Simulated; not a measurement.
Entries from a set of simulations; values are calculated unless marked as measured.

## Collinear magnetic orders of CaMgNi4

The structure is cubic, space group F-43m (No. 216). Conventional cell: a = 6.944 Å, b = 6.944 Å, c = 6.944 Å, α = 90.00°, β = 90.00°, γ = 90.00°. Ca has 12 Ni at 2.88 Å and 4 Mg at 3.01 Å nearest. Nearest to Mg lie 12 Ni at 2.88 Å and 4 Ca at 3.01 Å. Nearest to Ni lie 6 Ni at 2.44 to 2.47 Å and 3 Mg at 2.88 Å and 3 Ca at 2.88 Å. Farther neighbours are not listed.

```xyz
6
Lattice="0.0000 3.4721 3.4721 3.4721 0.0000 3.4721 3.4721 3.4721 0.0000" Properties=species:S:1:pos:R:3 pbc="T T T"
Ca    3.4721    3.4721    3.4721
Mg    5.2081    5.2081    5.2081
Ni    0.8615    0.8615    0.8615
Ni    0.8615    2.6106    2.6106
Ni    2.6106    0.8615    2.6106
Ni    2.6106    2.6106    0.8615
```

```yaml
method: PBEsol; plane-wave spin-polarised DFT, collinear, default PAW files, self-consistent single point (and 1 further level or step)
program: unnamed code
settings_of_one_run: cutoff 420 eV, 12×12×12 k-mesh, Fermi-Dirac occupations, smearing width 0.05 eV, start orbitals atoms, PAW set soft 2
cost: 2 runs, 4.6 min in all on 4 threads of Intel Xeon Platinum 8259CL at 2.50GHz (Skylake/Cascade Lake), shared host (the runs of this entry)
notes: The program’s warnings: seeded moment not kept. Functional: PBEsol. The cell is a computed entry of a database, at its computed volume; whether it is the phase that this substance takes at low temperature was not checked, so the results belong to this structure alone.
lowest_state_found: non-magnetic
starts_that_kept_a_moment: 0 of 2
```

None of the 2 starts keeps a moment, so these runs find no magnetism at this level; orders in larger cells may still exist. The runs' energies spread over under 0.001 meV an atom.

[Logs and program files are shortened in this print: banners, set-up blocks, solver, clock and traceback lines can be left out without a mark of their own.]

[Logs are printed without paths, hosts, clocks, repeated set-up lines and the standing remarks that a program may print on its own settings, such as how far it seeks lower states.]

[Hosts, paths, dates, database ids (printed as entryN), source tags and the programs' standing remarks are cut or masked in the printed files.]

[Where a cell is said to come from a database of computed structures, the database is the Materials Project.]
